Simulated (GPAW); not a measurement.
# Cost against accuracy in the optics of PbO2 (Plattnerite)

How far do the settings move the optical read-outs of PbO2 (Plattnerite)?

Program: GPAW 26.7.0. Level of theory: DFT, PBE, plane-wave PAW (GPAW data sets), scalar-relativistic, RPA, optical limit. Results are calculated unless marked as measured.

### Step 1. Starting point

The structure is tetragonal, space group P4_2/mnm (No. 136). The conventional cell has a = 4.958 Å, b = 4.958 Å, c = 3.388 Å, α = 90.00°, β = 90.00°, γ = 90.00°. Nearest to Pb lie 6 O at 2.15 to 2.17 Å. Nearest to O lie 3 Pb at 2.15 to 2.17 Å. Farther neighbours and most contacts between anions are not listed.

### Step 2. Ground state

The self-consistent density comes first; it also tells whether there is a gap, which decides the occupations and the need for a Drude term.

This step: DFT, PBE, plane-wave PAW (GPAW data sets), scalar-relativistic, ground state (GPAW 26.7.0).

gs.py reads:

```python
from ase import Atoms
from ase.dft.bandgap import bandgap
from gpaw import GPAW, PW, FermiDirac

atoms = Atoms(['Pb', 'Pb', 'O', 'O', 'O', 'O'],
              cell=[[4.957700000000, 0.000000000000, 0.000000000000],
                    [0.000000000000, 4.957700000000, 0.000000000000],
                    [0.000000000000, 0.000000000000, 3.387900000000]],
              scaled_positions=[[0.500000000000, 0.500000000000, 0.500000000000],
                                [0.000000000000, 0.000000000000, 0.000000000000],
                                [0.807200000000, 0.192800000000, 0.500000000000],
                                [0.692800000000, 0.692800000000, 0.000000000000],
                                [0.192800000000, 0.807200000000, 0.500000000000],
                                [0.307200000000, 0.307200000000, 0.000000000000]],
              pbc=[True, True, True])
atoms.calc = GPAW(mode=PW(400), xc='PBE', kpts={'size': (5, 5, 7), 'gamma': True},
                  occupations=FermiDirac(0.05), maxiter=150, txt='gs.txt')
print('energy (eV)', atoms.get_potential_energy())
print('Fermi level (eV)', atoms.calc.get_fermi_level())
print('valence electrons', atoms.calc.get_number_of_electrons())
print('gap (eV)', bandgap(atoms.calc, output=None)[0])
print('direct gap (eV)', bandgap(atoms.calc, direct=True, output=None)[0])
atoms.calc.write('gs.gpw')
```

On the command line:

```sh
$ OMP_NUM_THREADS=1 python gs.py
```

Numbers of over 12 decimals in the logs are rounded to 6 here.

Output:

```text
__  _  _
 | _ |_)|_||  |
 |__||  | ||/\| - 26.7.0

Versions:
  Python: 3.12.14
  ASE:    3.29.0
  Numpy:  2.5.5
  Scipy:  1.18.1
  Libxc:  7.0.0

Input parameters:
  mode=PW(ecut=400.0),
  kpts=MonkhorstPack(size=(5, 5, 7), gamma=True),
  maxiter=150,
  occupations=Occupations(name='fermi-dirac', width=0.05, fixmagmom=False),
  xc=XC(name='PBE')

Diagonalizing LCAO Hamiltonian
Converting LCAO to pw mode
[...]
| band index |      eig [eV] | occ [0-2] |
|          0 |       -13.396 |     2.000 |
|        ... |               |           |
|         19 |         3.397 |     2.000 |
|         20 |         3.472 |     2.000 |
[...]
|         32 |        16.510 |     0.000 |
|         33 |        19.164 |     0.000 |

No gap
No difference between direct/indirect transitions

--- standard output ---
energy (eV) -25.841822
Fermi level (eV) 5.333404
valence electrons 52.0
gap (eV) 0.0
direct gap (eV) 0.0
[key lines of the parts left out:]
Converged in 10 steps
Free energy:     -25.842852
dipole moment: (-20.163901, -20.163901, -33.003591)  # |e|*Ang
```

Run time: 28 s. Hardware: 1 thread of Intel Xeon Platinum 8375C at 2.90GHz (Ice Lake), shared host; peak memory 0.19 GiB.

Numbers from this step:

| Item | Value |
| --- | --- |
| energy | -25.84 eV |
| Fermi energy | 5.333 eV |
| electrons | 52 |

There are states at the Fermi level within the smearing, so the occupations stay smeared and the carriers get a Drude term.

### Step 3. Bands for the response

At the fixed density, many empty bands are solved on the mesh of the response, since the spectrum sums over them.

This step: DFT, PBE, plane-wave PAW (GPAW data sets), scalar-relativistic, bands at fixed density (GPAW 26.7.0).

nscf.py reads:

```python
from ase.dft.bandgap import bandgap
from gpaw import GPAW, FermiDirac

calc = GPAW('gs.gpw').fixed_density(kpts={'size': (8, 8, 12), 'gamma': True}, nbands=61, convergence={'bands': 55},
                                    occupations=FermiDirac(0.05), txt='nscf.txt')
print('gap (eV)', bandgap(calc, output=None)[0])
print('direct gap (eV)', bandgap(calc, direct=True, output=None)[0])
print('top band over the Fermi level (eV)', min(calc.get_eigenvalues(kpt=k)[54] for k in range(len(calc.get_ibz_k_points()))) - calc.get_fermi_level())
calc.write('full.gpw', mode='all')
```

On the command line:

```sh
$ OMP_NUM_THREADS=1 python nscf.py
```

Output:

```text
Diagonalizing LCAO Hamiltonian
Converting LCAO to pw mode
convergence criteria:
- Maximum integral of absolute [eigenst]ate change: 4e-08 eV^2 / valence electron
maximum number of iterations: 150

SCF iterations
|iter     |      energy | eigst |  dens |
|iter:   1||             | +2.98 |       |
|iter:   2||             | +1.88 |       |
|iter:   3||             | +0.92 |       |
[...]
|iter:  13||             | -6.79 |       |
|iter:  14||             | -7.28 |       |
|iter:  15||             | -7.69c|       |
SCF steps: 15
  __  _  _
 | _ |_)|_||  |
 |__||  | ||/\| - 26.7.0

Versions:
  Python: 3.12.14
  ASE:    3.29.0
  Numpy:  2.5.5
  Scipy:  1.18.1
  Libxc:  7.0.0

Input parameters:
  mode=PW(ecut=400.0),
  convergence={'bands': 55},
  gpts=array([24, 24, 16]),
  kpts=MonkhorstPack(size=(8, 8, 12), gamma=True),
  maxiter=150,
  nbands=61,
  occupations=Occupations(name='fermi-dirac', width=0.05, fixmagmom=False),
  parallel={},
  xc=XC(name='PBE')

--- standard output ---
gap (eV) 0.0
direct gap (eV) 0.0
top band over the Fermi level (eV) 25.105955
```

Run time: 4.7 min. Hardware: 1 thread; peak memory 0.44 GiB.

### Step 4. Dielectric function, RPA

Transitions between filled and empty bands, summed over the zone, give the optical response, so mesh, band count and broadening shape it.

The induced potential is part of this response.

This step: DFT, PBE, plane-wave PAW (GPAW data sets), scalar-relativistic, RPA, optical limit (GPAW 26.7.0).

df.py reads:

```python
from gpaw.response.df import DielectricFunction

df = DielectricFunction('full.gpw', frequencies={'type': 'nonlinear', 'domega0': 0.03, 'omega2': 8},
                        ecut=80,
                        eta=0.1,
                        nbands=55,
                        rate=0.1,
                        txt='df.txt')
for direction in ['x', 'z']:
    df.get_dielectric_function(xc='RPA', direction=direction, filename=f'df_{direction}.csv')
```

On the command line:

```sh
$ OMP_NUM_THREADS=1 python df.py
```

Output:

```text
Using integrator: PointIntegrator
NonLinearFrequencyDescriptor(from 0.000 to 47.253 eV, 458 points)
Nonperiodic BCs:  [False False False]
Using integrator: PointIntegrator
NonLinearFrequencyDescriptor(from 0.000 to 47.253 eV, 458 points)
Nonperiodic BCs:  [False False False]
Using integrator: PointIntegrator

Calculating chi0 body with:
    Ground state adapter containing:
    Number of spins: 1
    Number of kpoints: 768
    Number of irreducible kpoints: 147
    Number of completely occupied states: 22
    Number of partially occupied states: 27

[...]
Integral kind: spectral function wings

Calculating drude chi0 with:
    Number of frequency points:458
    Plasma frequency decay rate: 0.1 eV

    Ground state adapter containing:
    Number of spins: 1
    Number of kpoints: 768
    Number of irreducible kpoints: 147
    Number of completely occupied states: 22
    Number of partially occupied states: 27

Symmetries of q_c:
    Direct symmetries (Uq -> q): 8
    Indirect symmetries (TUq -> q): 0
In total 8 allowed symmetries.

147 groups of equivalent kpoints. 80.859375% reduction.

Integral kind: intraband
Plasma frequency:
[[0.91-0.j 0.  -0.j 0.  +0.j]
 [0.  -0.j 0.91-0.j 0.  +0.j]
 [0.  +0.j 0.  +0.j 1.02+0.j]]
```

It took 81 s on 1 thread; peak memory 0.69 GiB.

The Im ε has structure finer than the step of the table below, so its rows give means over 0.5 eV, whole bins alone (the curve runs from 0.305 to 25.0 eV). Peaks (eV: height): E ∥ x 0.75: 4.12, 1.52: 4.07, 2.17: 3.05, 4.20: 6.40, 7.97: 4.69, 13.77: 2.67; E ∥ z 2.17: 4.40, 2.66: 4.49, 4.20: 4.99, 5.47: 5.50, 5.92: 4.44, 7.50: 10.0, 8.33: 6.17.

Sum at mesh points, not converged in k. The Im ε by photon energy; means over each step:

```csv
photon energy (eV),E ∥ x,E ∥ z
1.0,3.14,2.24
1.5,3.44,3.18
2.0,2.61,3.38
2.5,2.51,3.62
3.0,2.61,3.57
3.5,3.55,4.20
4.0,5.42,4.59
4.5,5.74,4.76
5.0,3.90,4.14
5.5,2.68,4.43
6.0,2.83,3.79
6.5,2.55,4.15
7.0,3.06,7.13
7.5,3.60,9.10
8.0,4.23,5.43
8.5,3.59,5.11
9.0,2.75,3.43
9.5,2.16,2.39
10.0,2.17,1.78
10.5,2.12,1.68
11.0,1.97,1.88
11.5,1.77,2.09
12.0,1.82,2.46
12.5,2.10,2.33
13.0,2.42,1.71
13.5,2.52,1.50
14.0,2.39,1.74
14.5,1.98,1.62
15.0,1.87,1.54
15.5,1.73,1.62
16.0,1.46,1.62
16.5,1.49,1.62
17.0,1.16,1.29
17.5,1.02,1.12
18.0,0.983,0.968
18.5,0.919,0.873
19.0,0.918,0.761
19.5,0.791,0.592
20.0,0.790,0.559
20.5,0.699,0.587
21.0,0.689,0.620
21.5,0.837,0.698
22.0,0.867,0.731
22.5,0.832,0.769
23.0,0.924,0.781
23.5,0.836,0.658
24.0,0.714,0.596
24.5,0.638,0.592
```

### Step 5. Carrier damping, 0.01 eV

The carriers' scattering rate is a typed number in the Drude term.

df.py: that of step 4 with these lines changed.

```diff
@@ -6,5 +6,5 @@
                         nbands=55,
-                        rate=0.1,
+                        rate=0.01,
                         txt='df.txt')
-for direction in ['x', 'z']:
+for direction in ['x']:
     df.get_dielectric_function(xc='RPA', direction=direction, filename=f'df_{direction}.csv')
```

On the command line:

```sh
$ OMP_NUM_THREADS=1 python df.py
```

Output:

```text
Using integrator: PointIntegrator
NonLinearFrequencyDescriptor(from 0.000 to 47.253 eV, 458 points)
Nonperiodic BCs:  [False False False]
Using integrator: PointIntegrator
NonLinearFrequencyDescriptor(from 0.000 to 47.253 eV, 458 points)
Nonperiodic BCs:  [False False False]
Using integrator: PointIntegrator

Calculating chi0 body with:
    Ground state adapter containing:
    Number of spins: 1
    Number of kpoints: 768
    Number of irreducible kpoints: 147
    Number of completely occupied states: 22
    Number of partially occupied states: 27

[...]
Integral kind: spectral function wings

Calculating drude chi0 with:
    Number of frequency points:458
    Plasma frequency decay rate: 0.01 eV

    Ground state adapter containing:
    Number of spins: 1
    Number of kpoints: 768
    Number of irreducible kpoints: 147
    Number of completely occupied states: 22
    Number of partially occupied states: 27

Symmetries of q_c:
    Direct symmetries (Uq -> q): 8
    Indirect symmetries (TUq -> q): 0
In total 8 allowed symmetries.

147 groups of equivalent kpoints. 80.859375% reduction.

Integral kind: intraband
Plasma frequency:
[[0.91-0.j 0.  -0.j 0.  +0.j]
 [0.  -0.j 0.91-0.j 0.  +0.j]
 [0.  +0.j 0.  +0.j 1.02-0.j]]
```

It took 74 s on 1 thread; peak memory 0.69 GiB.

The Im ε has structure finer than the step of the table below, so its rows give means over 1 eV, whole bins alone (the curve runs from 0.305 to 25.0 eV). Peaks (eV: height): base run 0.7: 4.12, 1.5: 4.07, 2.2: 3.05, 4.2: 6.40, 8.0: 4.69, 13.8: 2.67; carrier damping, 0.01 eV 0.8: 3.79, 1.6: 4.03, 2.2: 3.03, 4.2: 6.40, 8.0: 4.69, 13.8: 2.67.

The runs together. Table of Im ε by photon energy; means over each step:

```csv
photon energy (eV),base run,"carrier damping, 0.01 eV"
1,3.12,2.86
2,2.85,2.83
3,2.70,2.70
4,5.23,5.23
5,4.00,4.00
6,2.70,2.70
7,2.95,2.94
8,4.07,4.07
9,2.79,2.79
10,2.16,2.16
11,1.94,1.94
12,1.84,1.84
13,2.40,2.40
14,2.36,2.36
15,1.85,1.85
16,1.52,1.52
17,1.19,1.19
18,0.977,0.977
19,0.891,0.891
20,0.773,0.773
21,0.717,0.717
22,0.854,0.854
23,0.885,0.885
24,0.721,0.721
```

### Step 6. Broadening, 0.3 eV

Only the lines' width or shape changes, not the transitions.

df.py: that of step 5 with these lines changed.

```diff
@@ -4,5 +4,5 @@
                         ecut=80,
-                        eta=0.1,
+                        eta=0.3,
                         nbands=55,
-                        rate=0.01,
+                        rate=0.1,
                         txt='df.txt')
```

On the command line:

```sh
$ OMP_NUM_THREADS=1 python df.py
```

Output:

```text
Using integrator: PointIntegrator
NonLinearFrequencyDescriptor(from 0.000 to 47.253 eV, 458 points)
Nonperiodic BCs:  [False False False]
Using integrator: PointIntegrator
NonLinearFrequencyDescriptor(from 0.000 to 47.253 eV, 458 points)
Nonperiodic BCs:  [False False False]
Using integrator: PointIntegrator

Calculating chi0 body with:
    Ground state adapter containing:
    Number of spins: 1
    Number of kpoints: 768
    Number of irreducible kpoints: 147
    Number of completely occupied states: 22
    Number of partially occupied states: 27

[...]
Integral kind: spectral function wings

Calculating drude chi0 with:
    Number of frequency points:458
    Plasma frequency decay rate: 0.1 eV

    Ground state adapter containing:
    Number of spins: 1
    Number of kpoints: 768
    Number of irreducible kpoints: 147
    Number of completely occupied states: 22
    Number of partially occupied states: 27

Symmetries of q_c:
    Direct symmetries (Uq -> q): 8
    Indirect symmetries (TUq -> q): 0
In total 8 allowed symmetries.

147 groups of equivalent kpoints. 80.859375% reduction.

Integral kind: intraband
Plasma frequency:
[[0.91-0.j 0.  -0.j 0.  +0.j]
 [0.  -0.j 0.91-0.j 0.  +0.j]
 [0.  +0.j 0.  +0.j 1.02-0.j]]
```

Elapsed: 89 s, on 1 thread; peak memory 0.69 GiB.

The Im ε has structure finer than the step of the table below, so its rows give means over 1 eV, whole bins alone (the curve runs from 0.305 to 25.0 eV). Peaks (eV: height): base run 0.7: 4.12, 1.5: 4.07, 2.2: 3.05, 4.2: 6.40, 8.0: 4.69, 13.8: 2.67; broadening, 0.3 eV 4.3: 5.17, 7.9: 3.88, 13.7: 2.39.

The runs together. Im ε against photon energy; means over each step:

```csv
photon energy (eV),base run,"broadening, 0.3 eV"
1,3.12,2.70
2,2.85,2.68
3,2.70,2.82
4,5.23,4.60
5,4.00,3.86
6,2.70,2.79
7,2.95,3.01
8,4.07,3.67
9,2.79,2.77
10,2.16,2.19
11,1.94,1.97
12,1.84,1.90
13,2.40,2.28
14,2.36,2.24
15,1.85,1.83
16,1.52,1.52
17,1.19,1.22
18,0.977,1.00
19,0.891,0.899
20,0.773,0.790
21,0.717,0.750
22,0.854,0.840
23,0.885,0.855
24,0.721,0.730
```

### Step 7. ALDA kernel

ALDA on top of RPA lets exchange and correlation respond too.

This step: DFT, PBE, plane-wave PAW (GPAW data sets), scalar-relativistic, linear-response TDDFT with the ALDA kernel, optical limit (GPAW 26.7.0).

df.py reads:

```python
from gpaw.response.df import DielectricFunction

df = DielectricFunction('full.gpw', frequencies={'type': 'nonlinear', 'domega0': 0.03, 'omega2': 8},
                        ecut=80,
                        eta=0.1,
                        nbands=55,
                        rate=0.1,
                        txt='df.txt')
for direction in ['x']:
    df.get_dielectric_function(xc='ALDA', direction=direction, filename=f'df_{direction}.csv')
```

On the command line:

```sh
$ OMP_NUM_THREADS=1 python df.py
```

Output:

```text
Using integrator: PointIntegrator
NonLinearFrequencyDescriptor(from 0.000 to 47.253 eV, 458 points)
Nonperiodic BCs:  [False False False]
Using integrator: PointIntegrator
NonLinearFrequencyDescriptor(from 0.000 to 47.253 eV, 458 points)
Nonperiodic BCs:  [False False False]
Using integrator: PointIntegrator

Calculating chi0 body with:
    Ground state adapter containing:
    Number of spins: 1
    Number of kpoints: 768
    Number of irreducible kpoints: 147
    Number of completely occupied states: 22
    Number of partially occupied states: 27

[...]
Integral kind: spectral function wings

Calculating drude chi0 with:
    Number of frequency points:458
    Plasma frequency decay rate: 0.1 eV

    Ground state adapter containing:
    Number of spins: 1
    Number of kpoints: 768
    Number of irreducible kpoints: 147
    Number of completely occupied states: 22
    Number of partially occupied states: 27

Symmetries of q_c:
    Direct symmetries (Uq -> q): 8
    Indirect symmetries (TUq -> q): 0
In total 8 allowed symmetries.

147 groups of equivalent kpoints. 80.859375% reduction.

Integral kind: intraband
Plasma frequency:
[[0.91-0.j 0.  -0.j 0.  +0.j]
 [0.  -0.j 0.91-0.j 0.  +0.j]
 [0.  +0.j 0.  +0.j 1.02+0.j]]
```

Wall time 92 s (1 thread); peak memory 1.8 GiB.

The Im ε has structure finer than the step of the table below, so its rows give means over 1 eV, whole bins alone (the curve runs from 0.305 to 25.0 eV). Peaks (eV: height): base run 0.7: 4.12, 1.5: 4.07, 2.2: 3.05, 4.2: 6.40, 8.0: 4.69, 13.8: 2.67; ALDA kernel 0.7: 4.21, 1.5: 4.18, 2.2: 3.13, 4.2: 6.51, 8.0: 4.68, 13.8: 2.72.

The runs together. The Im ε by photon energy; means over each step:

```csv
photon energy (eV),base run,ALDA kernel
1,3.12,3.19
2,2.85,2.90
3,2.70,2.79
4,5.23,5.38
5,4.00,4.12
6,2.70,2.83
7,2.95,3.13
8,4.07,4.16
9,2.79,2.74
10,2.16,2.15
11,1.94,1.96
12,1.84,1.91
13,2.40,2.53
14,2.36,2.41
15,1.85,1.94
16,1.52,1.58
17,1.19,1.22
18,0.977,1.01
19,0.891,0.920
20,0.773,0.789
21,0.717,0.742
22,0.854,0.892
23,0.885,0.894
24,0.721,0.700
```

### Step 8. Outcome

**Reading.** The carriers' damping of 0.1 eV is typed, not computed; it shapes the response at the lowest energies. Spin-orbit coupling is left out although heavy atoms are present. The curves end at 25 eV, about where the summed bands run out. In this version of GPAW the matrix elements of the optical limit are incomplete, which can lower ε − 1 by up to a tenth where first-row anions or d states rule, and shift it by more in d metals. GPAW's carrier term has the form −ωp²/(ω + i·rate)², which damps like twice the rate and fails at low energy, so the curves leave the lowest energies out. In the base run the sum runs over mesh points 0.16 Å⁻¹ apart with no interpolation, so peaks are partly noise of the mesh, and the Drude plasma energy, a sum over the Fermi surface, isn't converged.

[Machine, clock and banner lines and Python warnings are left out of the logs.]

[Logs are printed without paths, hosts, clocks, repeated set-up lines and the standing remarks that a program may print on its own settings, such as how far it seeks lower states.]

[Hosts, paths, dates, database ids (printed as entryN), source tags and the programs' standing remarks are cut or masked in the printed files.]
